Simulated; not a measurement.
## The substitutional impurity C_O in SiO2 (P3_121) at charge +1

One charge state (+1) of a substitutional impurity in SiO2 (P3_121), run in a cell of 72 host atoms with 1 O taken out and 1 C put in.

Method: plane-wave PAW DFT, r2SCAN; relaxation and single points of a defect supercell at fixed charge in a uniform background.

## Step 1: Starting point

The cell holds 72 atoms: 24 Si, 47 O and 1 C. Cell: a = 9.842 Å, b = 9.842 Å, c = 10.833 Å, α = 90.0°, β = 90.0°, γ = 120.0°. It derives from SiO2 (space group P3_121). Nearest the centre at fractional (0.293, 0.428, 0.559): C14 at 0.00 Å, Si10 at 1.61 Å, Si30 at 1.62 Å, O16 at 2.62 Å, O34 at 2.62 Å, O9 at 2.62 Å, O35 at 2.64 Å, O4 at 2.65 Å. The cell carries charge +1.

As a file:

```xyz
72
Lattice="9.8422 0.0000 0.0000 -4.9211 8.5236 0.0000 0.0000 0.0000 10.8331" Properties=species:S:1:pos:R:3 pbc="T T T"
Si    1.3066    2.2631    0.0000
Si   -1.1539    1.9987    3.6110
Si    2.3079    0.0000    1.8055
O     0.3072    1.7610    4.2497
O     0.7818    3.6474    0.6387
O    -1.0891    3.1152    2.4442
O     1.3715    1.1466    1.1668
O     3.2424    0.6144    2.9723
O     2.7678    2.5008    4.7778
Si    1.3066    2.2631    5.4165
Si   -1.1539    1.9987    9.0276
Si    2.3079    0.0000    7.2220
O     0.3072    1.7610    9.6663
C     0.7818    3.6474    6.0552
O    -1.0891    3.1152    7.8608
O     1.3715    1.1466    6.5833
O     3.2424    0.6144    8.3889
O     2.7678    2.5008   10.1944
Si   -1.1539    6.5249    0.0000
Si   -3.6145    6.2605    3.6110
Si   -0.1527    4.2618    1.8055
O    -2.1533    6.0228    4.2497
O    -1.6787    7.9092    0.6387
O    -3.5496    7.3770    2.4442
O    -1.0891    5.4084    1.1668
O     0.7818    4.8762    2.9723
O     0.3072    6.7626    4.7778
Si   -1.1539    6.5249    5.4165
Si   -3.6145    6.2605    9.0276
Si   -0.1527    4.2618    7.2220
O    -2.1533    6.0228    9.6663
O    -1.6787    7.9092    6.0552
O    -3.5496    7.3770    7.8608
O    -1.0891    5.4084    6.5833
O     0.7818    4.8762    8.3889
O     0.3072    6.7626   10.1944
Si    6.2277    2.2631    0.0000
Si    3.7672    1.9987    3.6110
Si    7.2290    0.0000    1.8055
O     5.2283    1.7610    4.2497
O     5.7029    3.6474    0.6387
O     3.8320    3.1152    2.4442
O     6.2926    1.1466    1.1668
O     8.1635    0.6144    2.9723
O     7.6889    2.5008    4.7778
Si    6.2277    2.2631    5.4165
Si    3.7672    1.9987    9.0276
Si    7.2290    0.0000    7.2220
O     5.2283    1.7610    9.6663
O     5.7029    3.6474    6.0552
O     3.8320    3.1152    7.8608
O     6.2926    1.1466    6.5833
O     8.1635    0.6144    8.3889
O     7.6889    2.5008   10.1944
Si    3.7672    6.5249    0.0000
Si    1.3066    6.2605    3.6110
Si    4.7684    4.2618    1.8055
O     2.7678    6.0228    4.2497
O     3.2424    7.9092    0.6387
O     1.3715    7.3770    2.4442
O     3.8320    5.4084    1.1668
O     5.7029    4.8762    2.9723
O     5.2283    6.7626    4.7778
Si    3.7672    6.5249    5.4165
Si    1.3066    6.2605    9.0276
Si    4.7684    4.2618    7.2220
O     2.7678    6.0228    9.6663
O     3.2424    7.9092    6.0552
O     1.3715    7.3770    7.8608
O     3.8320    5.4084    6.5833
O     5.7029    4.8762    8.3889
O     5.2283    6.7626   10.1944
```

Known beforehand: the electronic dielectric constant, (2.49, 2.49, 2.52), and the static one, (4.64, 4.64, 4.86), computed on the host (DFPT, PBEsol, on the r2SCAN cell), and a cell off the functional's own equilibrium shifts the ionic part.

The cell's shortest repeat is 9.8 Å.

Spin is on, and the cell's moment is fixed at 1 μB.

## Step 2: Geometry, r2SCAN

Each atom starts 0.05 Å or so off its site in a random direction. Forces are taken at one point at (¼, ¼, ¼). The cell holds 1 electron fewer than the neutral one, with a uniform background that keeps it neutral on the whole. The electron count is odd, so at least one spin is unpaired; this run locks the moment at 1 μB.

qp1_M1.relax/input.yaml

```yaml
crystal:
  lattice:
    - [4.92110207, 0.0, 0.0]
    - [-2.46055103, 4.2617994, 0.0]
    - [0.0, 0.0, 5.41653476]
  atoms:
    - { symbol: Si, position: [0.53102872, 0.53102872, 0.0] }
    - { symbol: Si, position: [0.0, 0.46897128, 0.66666667] }
    - { symbol: Si, position: [0.46897128, 0.0, 0.33333333] }
    - { symbol: O, position: [0.26903805, 0.413213, 0.78458424] }
    - { symbol: O, position: [0.586787, 0.85582505, 0.11791757] }
    - { symbol: O, position: [0.14417495, 0.73096195, 0.4512509] }
    - { symbol: O, position: [0.413213, 0.26903805, 0.21541576] }
    - { symbol: O, position: [0.73096195, 0.14417495, 0.5487491] }
    - { symbol: O, position: [0.85582505, 0.586787, 0.88208243] }
  supercell: [2, 2, 2]
  defects: [{ substitution: { at: 13, symbol: C } }]
total_charge: 1
basis:
  ecutwfc: 500
  xc_grid: 2
hamiltonian:
  xc: r2scan
  pseudopotentials: { kind: paw, paw: { folder: soft_1 } }
kpoints:
  mp_grid: { grid: [1, 1, 1], shift: [0.25, 0.25, 0.25] }
magnetization:
  spin_polarized: true
  initial_magnetization: 1
  spin_locking: { lock_magnetization: hard }
scf:
  occupations: { method: fixed }
  max_iter: 100
output:
  forces: true
  charged_corrections: { epsilon: [2.49, 2.49, 2.52], static_epsilon: [4.64, 4.64, 4.86] }
relax:
  f_tol: 0.02
  max_steps: 80
  random_displacement: { amplitude: 0.05, seed: 3750 }
checkpoint:
  write: "../qp1_M1.relax.run"
  compress: false
  write_wavefunctions: true
  write_every: 100000
```

On the command line:

```sh
dft run input.yaml --threads 4 --pin off --max-ram 15073MiB --backend cpu --events-out ev --progress --plain --runs-dir out
```

Numbers of over 12 decimals in the logs are rounded to 6 here.

What it wrote:

```text
[... repeated set-up lines and file paths are left out, and long positions are rounded to six places ...]
Warning: This run holds its total moment fixed (magnetization.spin_locking.lock_magnetization: hard) and mixes its density by anderson or broyden (scf.mixing.algorithm, typed or taken by auto). [...]
Engine: dft, aarch64-unknown-linux-gnu
Pseudopotentials: kind: paw
Pseudopotential: Si, paw, valence charge 4, recommended cutoff 500 eV (meta_gga), soft_1/Si.paw
Pseudopotential: O, paw, valence charge 6, recommended cutoff 500 eV (meta_gga), soft_1/O.paw
Pseudopotential: C, paw, valence charge 4, recommended cutoff 500 eV (meta_gga), soft_1/C.paw
Functional definition: r2SCAN
  parameter k0 = 0.174
  parameter k1 = 0.065
  parameter a1 = 4.9479
  exchange = r2scan_x(k0 = k0, k1 = k1, a1 = a1)
  correlation = r2scan_c
Crystal: 72 atoms, lattice volume = 908.797 Å³
Basis set: ecut = 500 eV, 23025 PW (Γ), exchange–correlation on 144×144×160 points (8 copies of the dense FFT grid, shifted against one another)
Bands: 263, of which v1, the nominal top of the filled ones, is band 191 counted from 1 (190 counted from 0)
Symmetry: 1 space group operations
k-points: 1
Non-local potential: Si, projectors of the file, l = 0: 2, l = 1: 2, l = 2: 1
Non-local potential: O, projectors of the file, l = 0: 2, l = 1: 2, l = 2: 1
Non-local potential: C, projectors of the file, l = 0: 2, l = 1: 2, l = 2: 1
PAW form: soft (Blöchl's): semilocal exchange-correlation on the pseudo side does not see the compensation charge
PAW frozen core: Si, regenerated for the run's functional (the file was generated under x = pbe(κ = 0.804, μ = 0.219515), c = pbe(β = 0.066725))
PAW frozen core: O, regenerated for the run's functional (the file was generated under x = pbe(κ = 0.804, μ = 0.219515), c = pbe(β = 0.066725))
PAW frozen core: C, regenerated for the run's functional (the file was generated under x = pbe(κ = 0.804, μ = 0.219515), c = pbe(β = 0.066725))
PAW one-centre angular grid: Si, 302 points (default); XC on 160 Gauss nodes
PAW one-centre angular grid: O, 302 points (default); XC on 160 Gauss nodes
PAW one-centre angular grid: C, 302 points (default); XC on 219 of its mesh's 2255 points in the sphere
Initial density: superposition of atomic densities (chi_scale 0.1, normalization cell, long waves kept (reshape's long-wave potential 0.19 eV rms))
Starting moments: Σ|m| = 1 μB on 72 of 72 sites
Initial wavefunctions: pseudopotential atomic-orbital guess
Functional: x = r2scan, c = r2scan; τ floored in thin density (d = 2e-4 eV/Å³)
SCF iter   1: F=—  HF=-42429.639506 eV  |F-HF|=—  |Δ(HF+E_count)|=         —  Δρ=6.77e-2 (↑6.76e-2 ↓6.77e-2)  dr2=1.49e2  dr2_τ=4.18e0  dr2_m=3.07e-1  M=1.000 μB ∫|m|=1.040 μB  β_m=1.20  ethr=3.10e-3  ⟨swp⟩=5.0  Hψ=1714  notcnv=0  defer=140
preconditioner: auto → Resta (q_TF=auto, 2.360 Å⁻¹)  ε∞=2.6  [insulator: Δε(μ)=0.128 eV  Ē_g=19.179 eV  n_scr=212 (ndim 8)  ℏωp=24.0 eV  f_vac=0.003  ε∞_Penn≈2.6]
spin=Collinear: Resta preconditioning applied to the charge; magnetization (m = ρ↑ − ρ↓) channel mixes plain (no charge-response kernel on spin).
SCF iter   2: F=—  HF=-42400.101478 eV  |F-HF|=—  |Δ(HF+E_count)|=    2.95e1  Δρ=3.37e-2 (↑3.37e-2 ↓3.34e-2)  dr2=3.96e1  dr2_τ=4.98e-1  dr2_m=2.55e-1  M=1.000 μB ∫|m|=2.575 μB  β_m=1.20  ethr=3.10e-3  ⟨swp⟩=3.5  Hψ=934  notcnv=0  defer=141  κ⁻¹=1.0e0(r=1)
SCF iter   3: F=—  HF=-42396.893603 eV  |F-HF|=—  |Δ(HF+E_count)|=    3.21e0  Δρ=1.99e-2 (↑1.99e-2 ↓1.73e-2)  dr2=6.98e0  dr2_τ=1.76e-1  dr2_m=4.45e-1  M=1.000 μB ∫|m|=1.988 μB  β_m=1.20  ethr=3.10e-3  ⟨swp⟩=3.5  Hψ=928  notcnv=0  defer=141  κ⁻¹=2.4e-1(r=2)
SCF iter   4: F=—  HF=-42397.627759 eV  |F-HF|=—  |Δ(HF+E_count)|=   7.34e-1  Δρ=1.33e-2 (↑1.33e-2 ↓1.27e-2)  dr2=3.26e0  dr2_τ=6.07e-2  dr2_m=2.87e-2  M=1.000 μB ∫|m|=1.629 μB  β_m=1.20  ethr=1.83e-3  ⟨swp⟩=2.5  Hψ=835  notcnv=0  defer=141  κ⁻¹=1.3e-2(r=3)
SCF iter   5: F=—  HF=-42397.862590 eV  |F-HF|=—  |Δ(HF+E_count)|=   2.35e-1  Δρ=1.29e-2 (↑1.29e-2 ↓5.96e-3)  dr2=3.08e0  dr2_τ=6.44e-2  dr2_m=2.76e-1  M=1.000 μB ∫|m|=2.825 μB  β_m=1.20  ethr=8.56e-4  ⟨swp⟩=3.0  Hψ=686  notcnv=0  defer=141  κ⁻¹=7.2e-3(r=4)
SCF iter   6: F=—  HF=-42397.957921 eV  |F-HF|=—  |Δ(HF+E_count)|=   9.53e-2  Δρ=4.78e-3 (↑4.78e-3 ↓3.45e-3)  dr2=3.12e-1  dr2_τ=8.26e-3  dr2_m=3.54e-2  M=1.000 μB ∫|m|=1.852 μB  β_m=1.20  ethr=8.10e-4  ⟨swp⟩=3.0  Hψ=761  notcnv=0  defer=141  κ⁻¹=5.9e-3(r=5)
SCF iter   7: F=—  HF=-42398.037537 eV  |F-HF|=—  |Δ(HF+E_count)|=   7.96e-2  Δρ=6.60e-3 (↑6.60e-3 ↓1.02e-3)  dr2=8.91e-1  dr2_τ=1.16e-2  dr2_m=8.93e-2  M=1.000 μB ∫|m|=2.769 μB  β_m=1.20  ethr=8.18e-5  ⟨swp⟩=2.0  Hψ=762  notcnv=0  defer=141  κ⁻¹=1.3e-3(r=6)
SCF iter   8: F=—  HF=-42398.025973 eV  |F-HF|=—  |Δ(HF+E_count)|=   1.16e-2  Δρ=3.41e-3 (↑3.41e-3 ↓1.00e-3)  dr2=2.57e-1  dr2_τ=3.31e-3  dr2_m=2.07e-2  M=1.000 μB ∫|m|=2.446 μB  β_m=1.20  ethr=8.18e-5  ⟨swp⟩=2.5  Hψ=539  notcnv=0  defer=141  κ⁻¹=2.3e-4(r=7)
SCF iter   9: F=—  HF=-42398.035406 eV  |F-HF|=—  |Δ(HF+E_count)|=   9.43e-3  Δρ=2.59e-3 (↑2.59e-3 ↓7.13e-4)  dr2=1.34e-1  dr2_τ=1.97e-3  dr2_m=1.52e-2  M=1.000 μB ∫|m|=1.948 μB  β_m=1.20  ethr=6.75e-5  ⟨swp⟩=2.5  Hψ=685  notcnv=0  defer=141  κ⁻¹=1.1e-4(r=8)
SCF iter  10: F=—  HF=-42398.037187 eV  |F-HF|=—  |Δ(HF+E_count)|=   1.78e-3  Δρ=1.33e-3 (↑1.33e-3 ↓5.04e-4)  dr2=4.01e-2  dr2_τ=5.67e-4  dr2_m=3.50e-3  M=1.000 μB ∫|m|=2.007 μB  β_m=1.20  ethr=3.52e-5  ⟨swp⟩=2.5  Hψ=614  notcnv=0  defer=141  κ⁻¹=8.3e-5(r=8)
SCF iter  11: F=—  HF=-42398.040409 eV  |F-HF|=—  |Δ(HF+E_count)|=   3.22e-3  Δρ=1.99e-3 (↑1.99e-3 ↓2.95e-4)  dr2=7.79e-2  dr2_τ=9.57e-4  dr2_m=7.70e-3  M=1.000 μB ∫|m|=2.305 μB  β_m=1.20  ethr=1.05e-5  ⟨swp⟩=2.5  Hψ=685  notcnv=0  defer=141  κ⁻¹=9.0e-5(r=8)
SCF iter  12: F=—  HF=-42398.041208 eV  |F-HF|=—  |Δ(HF+E_count)|=   7.99e-4  Δρ=1.49e-3 (↑1.49e-3 ↓2.25e-4)  dr2=4.27e-2  dr2_τ=5.87e-4  dr2_m=4.87e-3  M=1.000 μB ∫|m|=1.998 μB  β_m=1.20  ethr=1.05e-5  ⟨swp⟩=2.5  Hψ=539  notcnv=0  defer=141  κ⁻¹=6.9e-5(r=8)
SCF iter  13: F=—  HF=-42398.041711 eV  |F-HF|=—  |Δ(HF+E_count)|=   5.03e-4  Δρ=1.03e-3 (↑1.03e-3 ↓8.45e-5)  dr2=2.14e-2  dr2_τ=2.63e-4  dr2_m=2.19e-3  M=1.000 μB ∫|m|=2.023 μB  β_m=1.20  ethr=1.05e-5  ⟨swp⟩=2.0  Hψ=539  notcnv=0  defer=141  κ⁻¹=3.2e-5(r=8)
SCF iter  14: F=—  HF=-42398.041423 eV  |F-HF|=—  |Δ(HF+E_count)|=   2.88e-4  Δρ=1.39e-4 (↑1.39e-4 ↓5.62e-5)  dr2=3.83e-4  dr2_τ=4.54e-6  dr2_m=3.33e-5  M=1.000 μB ∫|m|=2.103 μB  β_m=1.20  ethr=5.61e-6  ⟨swp⟩=1.5  Hψ=393  notcnv=0  defer=134  κ⁻¹=1.2e-5(r=8)
[...]
SCF iter   5: F=—  HF=-42402.975458 eV  |F-HF|=—  |Δ(HF+E_count)|=   7.42e-4  Δρ=1.98e-5 (↑1.98e-5 ↓1.89e-5)  dr2=7.06e-6  dr2_τ=5.58e-8  dr2_m=7.92e-8  M=1.000 μB ∫|m|=1.125 μB  β_m=1.20  ethr=5.75e-9  ⟨swp⟩=2.0  Hψ=656  notcnv=0  defer=134  κ⁻¹=1.2e-3(r=4)
SCF iter   6: F=—  HF=-42402.975460 eV  |F-HF|=—  |Δ(HF+E_count)|=   2.24e-6  Δρ=8.93e-6 (↑7.31e-6 ↓8.93e-6)  dr2=1.36e-6  dr2_τ=1.11e-8  dr2_m=4.27e-8  M=1.000 μB ∫|m|=1.125 μB  β_m=1.20  ethr=1.85e-9  ⟨swp⟩=2.0  Hψ=666  notcnv=0  defer=134  κ⁻¹=4.5e-4(r=5)
SCF iter   7: F=—  HF=-42402.975461 eV  |F-HF|=—  |Δ(HF+E_count)|=   7.17e-7  Δρ=3.07e-6 (↑2.48e-6 ↓3.07e-6)  dr2=1.25e-7  dr2_τ=2.79e-9  dr2_m=2.55e-8  M=1.000 μB ∫|m|=1.125 μB  β_m=1.20  ethr=3.56e-10  ⟨swp⟩=2.0  Hψ=656  notcnv=0  defer=134  κ⁻¹=8.8e-5(r=6)
SCF iter   8: F=—  HF=-42402.975461 eV  |F-HF|=—  |Δ(HF+E_count)|=   2.68e-7  Δρ=3.14e-6 (↑3.14e-6 ↓1.23e-6)  dr2=5.20e-8  dr2_τ=9.25e-10  dr2_m=1.83e-8  M=1.000 μB ∫|m|=1.125 μB  β_m=1.20  ethr=2.62e-11  ⟨swp⟩=4.5  Hψ=1581  notcnv=0  κ⁻¹=2.0e-5(r=7)
SCF iter   9: F=—  HF=-42402.975461 eV  |F-HF|=—  |Δ(HF+E_count)|=   8.53e-8  Δρ=3.07e-6 (↑3.07e-6 ↓1.03e-6)  dr2=5.50e-8  dr2_τ=6.53e-10  dr2_m=1.37e-8  M=1.000 μB ∫|m|=1.125 μB  β_m=1.20  ethr=1.37e-11  ⟨swp⟩=4.0  Hψ=1357  notcnv=0  κ⁻¹=1.5e-6(r=8)
SCF iter  10: F=—  HF=-42402.975461 eV  |F-HF|=—  |Δ(HF+E_count)|=   6.70e-8  Δρ=2.61e-6 (↑2.61e-6 ↓9.39e-7)  dr2=4.50e-8  dr2_τ=4.89e-10  dr2_m=8.79e-9  M=1.000 μB ∫|m|=1.125 μB  β_m=1.20  ethr=1.37e-11  ⟨swp⟩=4.0  Hψ=1355  notcnv=0  κ⁻¹=3.6e-6(r=8)
SCF iter  11: F=-42402.975461 eV  HF=-42402.975461 eV  |F-HF|=9.49e-9  |Δ(HF+E_count)|=   1.06e-7  Δρ=8.31e-7 (↑8.31e-7 ↓6.26e-7)  dr2=9.33e-9  dr2_τ=1.46e-10  dr2_m=8.70e-10  M=1.000 μB ∫|m|=1.125 μB  ethr=1.18e-11  ⟨swp⟩=5.0  Hψ=1572  notcnv=0
SCF 9 converged in 11 iterations: F = -42402.975461 eV  dr2 = 9.33e-9
relax step   9: F+E_penalty+E_count = -42402.97546112 eV  Δ(F+E_penalty+E_count) = -2.150e-4 eV  max|allowed force component| = 1.540e-2 eV/Å  Δτ_max = 0.0076 Å  (11 SCF iters, accepted)
NSCF: frozen V_eff on 1 k-points
the band table was solved once a step of the walk had ended and its energy, with any forces and stress, was formed, with the checks that follow a solve (2904 applications of the Hamiltonian). They found nothing against the state; [...]
iter 1 solved again at ethr=2.45e-12 eV; its pass at ethr=3.10e-3 eV (dr2=9.34e-9 eV) is discarded
SCF iter   1: F=—  HF=-42402.975461 eV  |F-HF|=—  |Δ(HF+E_count)|=         —  Δρ=8.31e-7 (↑8.31e-7 ↓6.26e-7)  dr2=9.32e-9  dr2_τ=1.46e-10  dr2_m=8.71e-10  M=1.000 μB ∫|m|=1.125 μB  β_m=1.20  ethr=2.45e-12  ⟨swp⟩=2.5  Hψ=1846  notcnv=0
SCF iter   2: F=-42402.975461 eV  HF=-42402.975461 eV  |F-HF|=5.66e-9  |Δ(HF+E_count)|=   6.23e-9  Δρ=7.03e-7 (↑7.03e-7 ↓4.96e-7)  dr2=7.01e-9  dr2_τ=7.63e-11  dr2_m=2.97e-10  M=1.000 μB ∫|m|=1.125 μB  ethr=2.45e-12  ⟨swp⟩=3.0  Hψ=916  notcnv=0
SCF 10 converged in 2 iterations: F = -42402.975461 eV  dr2 = 7.01e-9
NSCF: frozen V_eff on 1 k-points
the band table was solved once a step of the walk had ended and its energy, with any forces and stress, was formed, with the checks that follow a solve (1858 applications of the Hamiltonian). They found nothing against the state; [...]
SCF converged after 2 iterations
Stability not checked: this state was not tested for a lower state beside it, because the mixer in use, unlike msr1, does not test its closes by its own steps (another_mixer; see scf.mixing.algorithm and scf.lower_state_search)
Magnetization: 1.0000 μB (191.0000 up, 190.0000 down)
Absolute magnetization: 1.1277 μB (∫|ρ↑−ρ↓|, with the PAW one-centre terms)
Spin contamination: 0.0087 ħ² per cell (⟨S²⟩ above its minimum at these occupations)
Per-site moments (μB) at R_I (Å): [(-9.696071845990151e-7, 0.665287), (2.438977387523331e-5, 0.661738), (1.2530318156436898e-6, 0.664712), [... 69 left out ...]
Free energy (F): -42402.975461 eV
Harris-Foulkes:  -42402.975461 eV  (|F-HF|=5.66e-9)
Internal energy: -42402.975461 eV  (E = F + TS)
E sigma→0 (E₀):  -42402.975461 eV
Fermi energy:    2.062307 (↑ 2.062307, ↓ 2.054260) eV
--- Per-component energies (eV) ---
  E_band       = -1909.460783
  E_kinetic    = 9293.699415
  E_local      = -23156.260513  (includes V_loc(G=0)·N_el)
  E_nonlocal   = 2962.402061
  E_hartree    = 8500.979082
  E_xc         = -4685.061800
  E_vxc        = -6166.818881  (∫ρ·V_xc dr)
  E_paw        = -20338.060649  (= ΣΔE_a)
  E_vpaw       = -2229.206990  (= ΣTr[D̂ρ^β])
  E_aug_tail   = 0.013331  (compensation charges beyond the density's cutoff)
  E_vtau       = 384.752675  (kinetic-family band-sum trace: ∫τ·v_τ [+ j·A + Jᵃ·Aᵃ] dr)
  E_ewald      = -14977.325987
  E_core_change = -3.360401  (= ΣΔE_core)
  E_smearing   = -0.000000  (= −TS)
  E_closure    = 0.000000  (closes the sum)
  E_deformation_potential = 11.876437  (in the stress; not in F)
  Σ components = -42402.975461   (vs F -42402.975461, Δ=0.00e0)
--- Forces (eV/Å), atoms counted from 1 ---
  atom   1  Si     0.00099293     0.00133963     0.00117955
  atom   2  Si    -0.00107203     0.00072191     0.00233716
  [... 1 atom left out ...]
  atom   4  O     -0.00182411     0.00347138    -0.00077183
  [... 4 atoms left out ...]
  atom   9  O     -0.00502694    -0.00375398    -0.00090842
  atom  10  Si     0.01174516     0.00125999     0.00208765
  [... 3 atoms left out ...]
  atom  14  C     -0.00711892    -0.00327893    -0.00124186
  atom  15  O     -0.00342273    -0.00288254    -0.00179771
  atom  16  O     -0.00267941    -0.00322633    -0.00282857
  [... 9 atoms left out ...]
  atom  26  O      0.00265783     0.00516782    -0.00099901
  [... 3 atoms left out ...]
  atom  30  Si     0.01537379    -0.00467031     0.00074118
  [... 3 atoms left out ...]
  atom  34  O     -0.00394318    -0.00154676     0.00698453
  atom  35  O     -0.00565610     0.00108382     0.00173407
  [... 37 atoms left out ...]
  max |Σ_I F_I| component: 4.85e-3 eV/Å
--- Charged-cell corrections in eV (Makov–Payne, q = +1.000 e, ε = [4.640, 4.640, 4.860]) ---
  F (periodic)     = -42402.975461  (uncorrected; the corrections below are reported, never added to it)
  E_corr1          = +0.447975  (monopole, q²α_M/2ε̄L, of the cell on which ε is isotropic)
  F Makov-Payne    = -42402.527487  (F + E_corr1; no measured alignment; for a localised charge, not one spread in a band: unchecked)
  no potential alignment in this run, which stands beside a crystal: run the host's input off dft write-host-input, and read the two finished runs by dft place-levels (neither reads a slab, a wire or a sheet, whose cell leaves a vacuum)
--- Band table (eV) ---
  k-point 0 ↑: bands = ["-18.2131", "-18.0800", "-17.9831", "-17.9358", [... 255 left out ...] "14.8491", "14.8613", "14.9982", "15.0829"]
  k-point 0 ↓: bands = ["-18.2064", "-18.0743", "-17.9801", "-17.9289", [... 255 left out ...] "14.8558", "14.8906", "15.0127", "15.1046"]
--- Relaxed structure (9 steps of the walk, 9 accepted, 0 SCFs on fresh bases) ---
  F+E_penalty+E_count = -42402.97546112 eV   max|allowed force component| = 1.540e-2 eV/Å
  atoms:
    - { symbol: Si, position: [0.269382, 0.271077, 0.000426] }
    - { symbol: Si, position: [-0.002859, 0.235368, 0.330168] }
    [... 1 atom left out ...]
    - { symbol: O, position: [0.136924, 0.210174, 0.387136] }
    [... 4 atoms left out ...]
    - { symbol: O, position: [0.429781, 0.276042, 0.437439] }
    - { symbol: Si, position: [0.266815, 0.246412, 0.490218] }
    [... 3 atoms left out ...]
    - { symbol: C, position: [0.295300, 0.430177, 0.562542] }
    - { symbol: O, position: [0.062867, 0.372701, 0.734370] }
    - { symbol: O, position: [0.203469, 0.130095, 0.606481] }
    [... 9 atoms left out ...]
    - { symbol: O, position: [0.359072, 0.569181, 0.279651] }
    [... 3 atoms left out ...]
    - { symbol: Si, position: [0.220957, 0.514664, 0.680708] }
    [... 3 atoms left out ...]
    - { symbol: O, position: [0.193955, 0.639301, 0.607181] }
    - { symbol: O, position: [0.362075, 0.578888, 0.778096] }
    [... 37 atoms left out ...]
```

Wall time 9.1 min (4 threads of Arm Neoverse V1, shared host); peak memory 3.6 GiB; 36 min of CPU time.

Step by step:

```tsv
step	energy less that of the first step (eV)	largest force component (eV/Å)
1	0.0000	10.1623
2	-2.7684	5.9504
3	-4.7798	1.2098
4	-4.8707	0.6198
5	-4.9095	0.1699
6	-4.9304	0.0870
7	-4.9326	0.0323
8	-4.9330	0.0206
9	-4.9332	0.0154
```

The atoms that moved most (Å, from the sites as typed, ahead of the random displacement, the mean shift of all atoms taken out):

```tsv
atom	dx	dy	dz	length
Si30	-0.201	0.126	0.154	0.282
Si10	0.112	-0.162	-0.104	0.223
O9	0.108	-0.147	-0.037	0.187
O15	-0.122	0.062	0.096	0.167
Si38	0.116	-0.075	-0.077	0.158
O34	-0.143	0.041	-0.004	0.149
O40	0.109	-0.046	-0.060	0.133
O8	0.081	-0.055	-0.080	0.127
```

The largest force component ends at 0.0154 eV/Å, within the tolerance of 0.02 eV/Å. The energy fell by 4.93 eV, counted from the randomly displaced start.

Neighbours of C14 at the end:

```tsv
atom	distance (Å)
Si10	1.859
Si30	1.864
O35	2.658
O16	2.664
O4	2.712
O34	2.742
O15	2.779
O9	2.810
```

(Continued in part 2 of 2.)

[Logs are printed without paths, hosts, clocks, repeated set-up lines and the standing remarks that a program may print on its own settings, such as how far it seeks lower states.]

[Hosts, paths, dates, database ids (printed as entryN), source tags and the programs' standing remarks are cut or masked in the printed files.]

[A defect's name tells the site on which it was built; relaxed atoms can leave that site.]

[For some hosts the program warned that the k-mesh of the response run may be too coarse for force constants and the static dielectric constant; such warnings are not shown here.]
